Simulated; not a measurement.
## NiTe2: parallel and opposed starts

A self-consistent run ends on one state, which hangs on the start. Several orders of NiTe2 are therefore started and their energies compared.

Main program and level: unnamed code; PBEsol with U = 6 eV on Ni d; plane-wave spin-polarised DFT, collinear, default PAW files, self-consistent single point.

The database entry behind the starting cell is an old determination (1938), so it need not match the best structure at ambient conditions.

## (1) Set-up

Symmetry: P-3m1, No. 164, trigonal system. Conventional cell: a = 3.869 Å, b = 3.869 Å, c = 5.308 Å, α = 90.00°, β = 90.00°, γ = 120.00°. Nearest to Ni lie 6 Te at 2.60 Å. Nearest to Te lie 3 Ni at 2.60 Å. Farther neighbours and most contacts between anions are not listed.

Coordinates:

```cif
data_structure
_symmetry_space_group_name_H-M 'P-3m1'
_symmetry_Int_Tables_number 164
_cell_length_a 3.8690
_cell_length_b 3.8690
_cell_length_c 5.3080
_cell_angle_alpha 90.000
_cell_angle_beta 90.000
_cell_angle_gamma 120.000
_cell_volume 68.81
loop_
_atom_site_label
_atom_site_type_symbol
_atom_site_symmetry_multiplicity
_atom_site_Wyckoff_symbol
_atom_site_fract_x
_atom_site_fract_y
_atom_site_fract_z
_atom_site_occupancy
Ni1 Ni 1 a 0.00000 0.00000 0.00000 1
Te1 Te 2 d 0.33333 0.66667 0.25000 1
```

## (2) Order 1, typed as ferro +

The first start has every moment pointing the same way.

Contents of input.yaml:

```yaml
crystal:
  lattice:
    - [3.869, 0.0, 0.0]
    - [-1.9345, 3.3506522872, 0.0]
    - [0.0, 0.0, 5.308]
  atoms:
    - { symbol: Ni, position: [0.0, 0.0, 0.0], spin: 2.0 }
    - { symbol: Te, position: [0.3333333333, 0.6666666667, 0.25] }
    - { symbol: Te, position: [0.6666666667, 0.3333333333, 0.75] }
magnetization:
  spin_polarized: true
kpoints:
  mp_grid: { grid: [8, 8, 4] }
hamiltonian:
  xc: pbesol
  hubbard:
    sites: [{ species: Ni, l: d, u_eff: 6.0 }]
    projectors: ortho-atomic
scf:
  occupations: { method: fermi_dirac, width: 0.1 }
checkpoint:
  write: ground.run
  compress: false
  write_wavefunctions: false
  write_every: 100000
```

The run is started by

```console
> dft run input.yaml --threads 4 --pin off --max-ram 8192MiB --backend cpu --events-out ev --progress --plain --runs-dir out
```

Numbers of over 12 decimals in the logs are rounded to 6 here.

The log of the run:

```text
Engine: dft, aarch64-unknown-linux-gnu
Pseudopotentials: kind: paw
Pseudopotential: Ni, paw, valence charge 18, recommended cutoff 420 eV (normal), Ni.paw
Pseudopotential: Te, paw, valence charge 16, recommended cutoff 420 eV (normal), Te.paw
Functional definition: PBEsol
  exchange = pbesol_x
  correlation = pbesol_c
Crystal: 3 atoms, lattice volume = 68.811 Å³
Basis set: ecut = 420 eV, 1325 PW (Γ)
Bands: 32, of which v1, the nominal top of the filled ones, is band 25 counted from 1 (24 counted from 0)
Symmetry: 12 space group operations
Space group: P-3m1 (ITA 164), of the structure as read, at distance tolerance 4.1e-5 Å
Magnetic group: BNS 164.85 (UNI 1315), of the structure as read, at distance tolerance 4.1e-5 Å
k-points: 35 of 256
Non-local potential: Ni, projectors of the file, l = 0: 3, l = 1: 2, l = 2: 3, l = 3: 1
Non-local potential: Te, projectors of the file, l = 0: 2, l = 1: 2, l = 2: 2, l = 3: 2
PAW form: soft (Blöchl's): semilocal exchange-correlation on the pseudo side does not see the compensation charge
PAW frozen core: Ni, regenerated for the run's functional, and the local potential with it (the file was generated under x = pbe(κ = 0.804, μ = 0.219515), c = pbe(β = 0.066725))
PAW frozen core: Te, regenerated for the run's functional, and the local potential with it (the file was generated under x = pbe(κ = 0.804, μ = 0.219515), c = pbe(β = 0.066725))
PAW one-centre angular grid: Ni, 590 points (default); XC on 64 Gauss nodes
PAW one-centre angular grid: Te, 590 points (default); XC on 64 Gauss nodes
Initial density: superposition of atomic densities (chi_scale 0.1, normalization cell)
Starting moments: Σ|m| = 2 μB on 1 of 3 sites
Initial wavefunctions: pseudopotential atomic-orbital guess
Functional: x = pbesol(κ = 0.804, μ = 0.123457), c = pbesol(β = 0.046)
SCF iter   1: F=—  HF=-19607.169567 eV  |F-HF|=—  |Δ(HF+E_count)|=         —  Δρ=1.67e-1 (↑1.97e-2 ↓1.67e-1)  dr2=1.80e1  dr2_m=5.07e0  M=0.285 μB ∫|m|=0.397 μB  β_m=0.30  ethr=3.10e-3  ⟨swp⟩=6.9  Hψ=9435  notcnv=0  defer=20
preconditioner: auto → Kerker (q_TF=auto, 2.587 Å⁻¹)  [metal: Δε(μ)=0.024 eV  Ē_g=10.956 eV  σ=0.100 eV  W_gap=0.06  n_scr=22 (ndim 8)  ℏωp=21.0 eV  f_vac=0.004  D(μ)=1.69/eV (n_scr^D=8)]
spin=Collinear: Kerker preconditioning applied to the charge; magnetization (m = ρ↑ − ρ↓) channel mixes plain (no charge-response kernel on spin).
SCF iter   2: F=—  HF=-19606.185613 eV  |F-HF|=—  |Δ(HF+E_count)|=   9.84e-1  Δρ=5.38e-2 (↑5.38e-2 ↓4.45e-2)  dr2=1.52e0  dr2_m=1.31e0  M=0.455 μB ∫|m|=0.732 μB  β_m=0.30  ethr=3.10e-3  ⟨swp⟩=3.5  Hψ=5372  notcnv=0  defer=70
SCF iter   3: F=—  HF=-19606.236240 eV  |F-HF|=—  |Δ(HF+E_count)|=   5.06e-2  Δρ=5.32e-2 (↑3.04e-2 ↓5.32e-2)  dr2=1.91e0  dr2_m=1.01e0  M=0.365 μB ∫|m|=0.586 μB  β_m=0.30  ethr=3.03e-3  ⟨swp⟩=2.0  Hψ=3664  notcnv=0  defer=70
SCF iter   4: F=—  HF=-19606.406937 eV  |F-HF|=—  |Δ(HF+E_count)|=   1.71e-1  Δρ=5.79e-2 (↑5.79e-2 ↓3.90e-2)  dr2=5.39e0  dr2_m=9.57e-2  M=0.485 μB ∫|m|=0.993 μB  β_m=1.00  ethr=3.03e-3  ⟨swp⟩=3.4  Hψ=3734  notcnv=0  defer=70
SCF iter   5: F=—  HF=-19606.126070 eV  |F-HF|=—  |Δ(HF+E_count)|=   2.81e-1  Δρ=1.48e-2 (↑9.58e-3 ↓1.48e-2)  dr2=6.70e-2  dr2_m=8.89e-2  M=0.373 μB ∫|m|=0.748 μB  β_m=0.30  ethr=3.03e-3  ⟨swp⟩=2.8  Hψ=3730  notcnv=0  defer=70
SCF iter   6: F=—  HF=-19606.214051 eV  |F-HF|=—  |Δ(HF+E_count)|=   8.80e-2  Δρ=1.64e-2 (↑1.64e-2 ↓6.64e-3)  dr2=3.55e-1  dr2_m=1.61e-2  M=0.393 μB ∫|m|=0.829 μB  β_m=1.00  ethr=1.34e-4  ⟨swp⟩=2.2  Hψ=3646  notcnv=0  defer=70
SCF iter   7: F=—  HF=-19606.194971 eV  |F-HF|=—  |Δ(HF+E_count)|=   1.91e-2  Δρ=1.24e-2 (↑1.64e-3 ↓1.24e-2)  dr2=8.98e-2  dr2_m=1.95e-2  M=0.362 μB ∫|m|=0.707 μB  β_m=0.30  ethr=1.34e-4  ⟨swp⟩=2.1  Hψ=3386  notcnv=0  defer=70
SCF iter   8: F=—  HF=-19606.225898 eV  |F-HF|=—  |Δ(HF+E_count)|=   3.09e-2  Δρ=1.08e-2 (↑7.13e-4 ↓1.08e-2)  dr2=6.31e-2  dr2_m=1.78e-2  M=0.352 μB ∫|m|=0.677 μB  β_m=0.30  ethr=1.34e-4  ⟨swp⟩=1.3  Hψ=2757  notcnv=0  defer=70
Mixer restart at iter 8: flushing history
spin-set hold released at iteration 8 (site moments contracting): the magnetisation degrees of freedom join the quasi-Newton model from the next iteration; the mixer history was flushed
SCF iter   9: F=—  HF=-19606.240642 eV  |F-HF|=—  |Δ(HF+E_count)|=   1.47e-2  Δρ=5.02e-3 (↑3.27e-3 ↓5.02e-3)  dr2=3.37e-3  dr2_m=1.06e-2  M=0.351 μB ∫|m|=0.670 μB  β_m=0.49  ethr=1.26e-4  ⟨swp⟩=2.0  Hψ=2662  notcnv=0  defer=70
[...]
SCF 1 converged in 22 iterations: F = -19606.263701 eV  dr2 = 1.66e-10
  greatest PAW one-centre occupation: 1.002 electrons in one spin orbital (limit 2), on the Ni atom at site 0 (counted from 0), in its partial waves of l = 1
Initial density: read from a saved state, or passed on in memory by an earlier SCF of this step, an earlier step, the calling program or the single point that the run made first
Starting moments: Σ|m| = 2 μB on 1 of 3 sites; this step starts from the density that it was given
Initial wavefunctions: those read from a saved state, or passed on in memory by an earlier step or the calling program
[...]
preconditioner: auto → Kerker (q_TF=auto, 2.587 Å⁻¹)  [metal: Δε(μ)=0.016 eV  Ē_g=9.953 eV  σ=0.100 eV  W_gap=0.04  n_scr=22 (ndim 8)  ℏωp=21.0 eV  f_vac=0.011  D(μ)=1.54/eV (n_scr^D=8)]
spin=Collinear: Kerker preconditioning applied to the charge; magnetization (m = ρ↑ − ρ↓) channel mixes plain (no charge-response kernel on spin).
[...]
an SCF along what the orbitals of the run's state read of its open shells (or to have them read: on a GPU, or by another smearing), with the run's symmetry operations kept, reached no lower state that the run goes on to. This is no proof of a minimum
Symmetry: 1 space group operations
k-points: 132 of 256 (time reversal used)
[...]
preconditioner: auto → Kerker (q_TF=auto, 2.587 Å⁻¹)  [metal: Δε(μ)=0.010 eV  Ē_g=10.958 eV  σ=0.100 eV  W_gap=0.03  n_scr=22 (ndim 8)  ℏωp=21.0 eV  f_vac=0.004  D(μ)=1.71/eV (n_scr^D=8)]
spin=Collinear: Kerker preconditioning applied to the charge; magnetization (m = ρ↑ − ρ↓) channel mixes plain (no charge-response kernel on spin).
[...]
SCF iter  26: F=—  HF=-19606.263702 eV  |F-HF|=—  |Δ(HF+E_count)|=   1.49e-5  Δρ=3.66e-4 (↑1.83e-4 ↓3.66e-4)  dr2=1.47e-4  dr2_m=5.54e-6  M=0.199 μB ∫|m|=0.308 μB  β_m=0.59  ethr=8.85e-9  ⟨swp⟩=2.0  Hψ=17370  notcnv=0  defer=204  recentre
SCF iter  27: F=—  HF=-19606.263687 eV  |F-HF|=—  |Δ(HF+E_count)|=   1.44e-5  Δρ=7.46e-5 (↑7.46e-5 ↓3.17e-5)  dr2=2.78e-6  dr2_m=1.53e-6  M=0.199 μB ∫|m|=0.309 μB  β_m=0.14  ethr=8.85e-9  ⟨swp⟩=2.1  Hψ=15063  notcnv=0  defer=204
SCF iter  28: F=—  HF=-19606.263688 eV  |F-HF|=—  |Δ(HF+E_count)|=   5.98e-7  Δρ=5.79e-5 (↑5.16e-5 ↓5.79e-5)  dr2=1.24e-6  dr2_m=1.77e-6  M=0.199 μB ∫|m|=0.308 μB  β_m=0.21  ethr=5.56e-9  ⟨swp⟩=1.2  Hψ=8259  notcnv=0  defer=204
SCF iter  29: F=—  HF=-19606.263689 eV  |F-HF|=—  |Δ(HF+E_count)|=   1.54e-6  Δρ=5.30e-5 (↑5.30e-5 ↓4.80e-5)  dr2=5.81e-7  dr2_m=1.55e-6  M=0.198 μB ∫|m|=0.307 μB  β_m=0.14  ethr=2.48e-9  ⟨swp⟩=1.7  Hψ=9282  notcnv=0  defer=204
SCF iter  30: F=—  HF=-19606.263691 eV  |F-HF|=—  |Δ(HF+E_count)|=   1.90e-6  Δρ=5.03e-5 (↑4.50e-5 ↓5.03e-5)  dr2=2.56e-7  dr2_m=1.40e-6  M=0.197 μB ∫|m|=0.305 μB  β_m=0.30  ethr=1.16e-9  ⟨swp⟩=2.0  Hψ=10825  notcnv=0  defer=204
SCF iter  31: F=—  HF=-19606.263697 eV  |F-HF|=—  |Δ(HF+E_count)|=   6.08e-6  Δρ=3.80e-5 (↑1.59e-5 ↓3.80e-5)  dr2=3.40e-7  dr2_m=4.46e-7  M=0.194 μB ∫|m|=0.299 μB  β_m=0.50  ethr=5.11e-10  ⟨swp⟩=3.0  Hψ=17015  notcnv=0  defer=204
SCF iter  32: F=—  HF=-19606.263701 eV  |F-HF|=—  |Δ(HF+E_count)|=   3.18e-6  Δρ=1.27e-5 (↑5.12e-6 ↓1.27e-5)  dr2=1.21e-7  dr2_m=2.61e-8  M=0.190 μB ∫|m|=0.292 μB  β_m=0.75  ethr=5.11e-10  ⟨swp⟩=3.0  Hψ=17042  notcnv=0  defer=204
SCF iter  33: F=—  HF=-19606.263701 eV  |F-HF|=—  |Δ(HF+E_count)|=   5.07e-7  Δρ=2.00e-5 (↑9.21e-6 ↓2.00e-5)  dr2=4.74e-7  dr2_m=2.09e-8  M=0.189 μB ∫|m|=0.290 μB  β_m=0.87  ethr=2.00e-10  ⟨swp⟩=3.3  Hψ=20775  notcnv=0  recentre
SCF iter  34: F=—  HF=-19606.263701 eV  |F-HF|=—  |Δ(HF+E_count)|=   1.35e-7  Δρ=1.11e-5 (↑6.14e-6 ↓1.11e-5)  dr2=1.78e-7  dr2_m=4.41e-9  M=0.188 μB ∫|m|=0.289 μB  β_m=0.94  ethr=2.41e-10  ⟨swp⟩=2.3  Hψ=13374  notcnv=0  defer=213
SCF iter  35: F=-19606.263701 eV  HF=-19606.263701 eV  |F-HF|=4.06e-8  |Δ(HF+E_count)|=   4.13e-9  Δρ=5.54e-6 (↑4.21e-6 ↓5.54e-6)  dr2=4.62e-8  dr2_m=2.95e-10  M=0.187 μB ∫|m|=0.288 μB  ethr=2.00e-10  ⟨swp⟩=1.1  Hψ=22022  notcnv=0
SCF 2 converged in 35 iterations: F = -19606.263701 eV  dr2 = 4.62e-8
an SCF from ferromagnetic starting moments (2.00, 0.00, 0.00 Bohr magnetons, atom by atom) closed no lower than the state that the run had reached (+0.00 meV in free energy), which stands; the SCF set out from the atoms and, under a Hubbard term, can stand on another filling of the shells than the run's state, so that by this SCF it is not known whether that order lies lower
SCF converged after 22 iterations
Magnetization: 0.1874 μB (25.0937 up, 24.9063 down)
Absolute magnetization: 0.2892 μB (∫|ρ↑−ρ↓|, with the PAW one-centre terms)
Spin contamination: 0.0259 ħ² per cell (⟨S²⟩ above its minimum at these occupations)
Per-site moments (μB) at R_I (Å): [(0.212012, 1.071758), (-0.00881678, 1.071758), (-0.00881678, 1.071758)]
Free energy (F): -19606.263701 eV
Harris-Foulkes:  -19606.263701 eV  (|F-HF|=3.64e-12)
Internal energy: -19606.212650 eV  (E = F + TS)
E sigma→0 (E₀):  -19606.238176 eV
Entropy (-TS):   -0.051051 eV (-17.017 meV/atom)
Fermi energy:    11.804899 eV
--- Per-component energies (eV) ---
  E_band       = -830.882684
  E_kinetic    = 648.850574
  E_local      = -7077.913598  (includes V_loc(G=0)·N_el)
  E_nonlocal   = 31.012955
  E_hartree    = 3603.798077
  E_xc         = -331.133628
  E_vxc        = -317.595546  (∫ρ·V_xc dr)
  E_hubbard    = 2.328523  (on-site DFT+U / exact-exchange correction)
  E_vhub       = -22.521652  (the Hubbard potential's part of the band-sum identity)
  E_paw        = -10773.420165  (= ΣΔE_a)
  E_vpaw       = -1300.311549  (= ΣTr[D̂ρ^β])
  E_aug_tail   = 0.000163  (compensation charges beyond the density's cutoff)
  E_ewald      = -5710.682471
  E_core_change = 0.946919  (= ΣΔE_core)
  E_smearing   = -0.051051  (= −TS)
  E_closure    = -0.000000  (closes the sum)
  Σ components = -19606.263701   (vs F -19606.263701, Δ=0.00e0)
Occupation matrices written to <dir>
```

Wall time 61 s (4 threads of Arm Neoverse V1, shared host); peak memory 0.95 GiB.

Site moment by atom:

| atom | site moment (μB) |
| --- | --- |
| Ni1 | 0.212 |
| Te2 | -0.009 |
| Te3 | -0.009 |

The run ends ferromagnetic, with moments up to 0.212 μB.

## (3) Start 2: antiferro q=(0,1/2,0) +−

Wavevectors q are in fractions of the reciprocal vectors of the first cell as typed.

Opposed moments come next; the k mesh has the same density, so that energies compare.

To compare like with like, the orbital state of the lowest run so far is carried over.

This order needs a doubled cell of 6 atoms.

Contents of input.yaml:

```yaml
crystal:
  lattice:
    - [3.869, 0.0, 0.0]
    - [-3.869, 6.7013045744, 0.0]
    - [0.0, 0.0, 5.308]
  atoms:
    - { symbol: Ni, position: [0.0, 0.0, 0.0], spin: 2.0 }
    - { symbol: Ni, position: [0.0, 0.5, 0.0], spin: -2.0 }
    - { symbol: Te, position: [0.3333333333, 0.3333333334, 0.25] }
    - { symbol: Te, position: [0.3333333333, 0.8333333333, 0.25] }
    - { symbol: Te, position: [0.6666666667, 0.1666666666, 0.75] }
    - { symbol: Te, position: [0.6666666667, 0.6666666666, 0.75] }
magnetization:
  spin_polarized: true
kpoints:
  mp_grid: { grid: [8, 4, 4] }
hamiltonian:
  xc: pbesol
  hubbard:
    occupation_matrices:
      a0_more:
        matrix:
          - [0.9723, 0.0, 0.0, 0.0, 0.0]
          - [0.0, 0.8992, 0.0, 0.0, -0.0575]
          - [0.0, 0.0, 0.8992, -0.0575, 0.0]
          - [0.0, 0.0, -0.0575, 0.9299, 0.0]
          - [0.0, -0.0575, 0.0, 0.0, 0.9299]
      a0_less:
        matrix:
          - [0.9696, 0.0, 0.0, 0.0, 0.0]
          - [0.0, 0.8331, 0.0, 0.0, -0.1026]
          - [0.0, 0.0, 0.8331, -0.1026, 0.0]
          - [0.0, 0.0, -0.1026, 0.8967, 0.0]
          - [0.0, -0.1026, 0.0, 0.0, 0.8967]
    sites:
      - { site: 0, l: d, u_eff: 6.0, starting_ns: [{ spin: up, occupation_matrix: a0_more }, { spin: down, occupation_matrix: a0_less }] }
      - { site: 1, l: d, u_eff: 6.0, starting_ns: [{ spin: up, occupation_matrix: a0_less }, { spin: down, occupation_matrix: a0_more }] }
    projectors: ortho-atomic
scf:
  occupations: { method: fermi_dirac, width: 0.1 }
  lower_state_search: "off"
checkpoint:
  write: ground.run
  compress: false
  write_wavefunctions: false
  write_every: 100000
```

The log of the run:

```text
[...]
Crystal: 6 atoms, lattice volume = 137.622 Å³
Basis set: ecut = 420 eV, 2671 PW (Γ)
Bands: 63, of which v1, the nominal top of the filled ones, is band 50 counted from 1 (49 counted from 0)
Symmetry: 4 space group operations
[...]
k-points: 46 of 128
[...]
Starting moments: Σ|m| = 4 μB on 2 of 6 sites
Starting magnetic order: antiferromagnet; a translation exchanges its spin sublattices: spin-degenerate at every k-point
[...]
WARN: the translation (0, 0.5, 0) carries every atom to within crystal.symmetry.tolerance of an atom of its element with the starting moment reversed, but both spin channels are solved: site 2 translated lies 7.07e-11 (fractional; 3.35e-10 Å) from site 3 (counted from 0 in this solve's list of atoms, which can differ from the deck's where the deck declares a space group, asks for a supercell or sets defects), and one [...]
SCF iter   1: F=—  HF=-39217.774898 eV  |F-HF|=—  |Δ(HF+E_count)|=         —  Δρ=1.28e-1 (↑1.28e-1 ↓1.28e-1)  dr2=4.04e1  dr2_m=1.19e1  M=-0.000 μB ∫|m|=0.480 μB  β_m=0.30  ethr=3.10e-3  ⟨swp⟩=6.5  Hψ=22036  notcnv=0  defer=124
[...]
SCF iter  33: F=-39212.526064 eV  HF=-39212.526064 eV  |F-HF|=1.24e-10  |Δ(HF+E_count)|=   3.83e-9  Δρ=4.05e-7 (↑1.44e-7 ↓4.05e-7)  dr2=1.61e-10  dr2_m=6.92e-11  M=0.000 μB ∫|m|=0.000 μB  ethr=1.00e-12  ⟨swp⟩=1.1  Hψ=17659  notcnv=0
WARN: the starting moments were not kept: the SCF closed with an absolute magnetisation of 3.1e-4 μB, where they sum to 4 μB in size (2 sites). That is at most 0.1 of that sum. Measured as dr2_m measures the in/out step, that magnetisation stands 8.2e-8 eV from none, at or under the dr2_threshold of 1.0e-7 eV: it is no larger than a step whose dr2_m would equal this threshold. The system may hold no moment; this SCF  [...]
SCF 1 converged in 33 iterations: F = -39212.526064 eV  dr2 = 1.61e-10
[...]
SCF converged after 33 iterations
Magnetization: 0.0002 μB (50.0001 up, 49.9999 down)
Absolute magnetization: 0.0003 μB (∫|ρ↑−ρ↓|, with the PAW one-centre terms)
[...]
Per-site moments (μB) at R_I (Å): [(0.000122662, 1.071758), (0.000110297, 1.071758), (-3.399895145399133e-6, 1.071758), (-3.5755802655513964e-6, 1.071758), (-3.5755802656575085e-6, 1.071758), (-3.3998951454507248e-6, 1.071758)]
Free energy (F): -39212.526064 eV
[...]
Internal energy: -39212.413425 eV  (E = F + TS)
E sigma→0 (E₀):  -39212.469744 eV
Entropy (-TS):   -0.112639 eV (-18.773 meV/atom)
Fermi energy:    11.796783 eV
[...]
--- Specified on-site occupations, and those of the state reported ---
  electrons in the specified blocks: 18.1194 specified, 18.1425 found
  site 1 (l=d) ↑: largest change of an orbital's occupation 0.0529; electrons 4.4292 specified, 4.5357 found; spectral distance 0.0748
  site 0 (l=d) ↓: largest change of an orbital's occupation 0.0529; electrons 4.4292 specified, 4.5356 found; spectral distance 0.0747
[...]
Occupation matrices written to <dir>
```

Elapsed: 43 s, on 4 threads; peak memory 0.98 GiB.

Site moment by atom:

```
atom  site moment (μB)
 Ni1            0.0001
 Ni2            0.0001
 Te3            0.0000
 Te4            0.0000
 Te5            0.0000
 Te6            0.0000
```

The run ends non-magnetic by the rule used here (no moment over 0.15 μB; the largest is 0.000), 0.223 meV an atom above the first run in free energy.

[end of part 1 of 2]

[Logs and program files are shortened in this print: banners, set-up blocks, solver, clock and traceback lines can be left out without a mark of their own.]

[Logs are printed without paths, hosts, clocks, repeated set-up lines and the standing remarks that a program may print on its own settings, such as how far it seeks lower states.]

[Hosts, paths, dates, database ids (printed as entryN), source tags and the programs' standing remarks are cut or masked in the printed files.]

[Where a cell is said to come from a database of computed structures, the database is the Materials Project.]
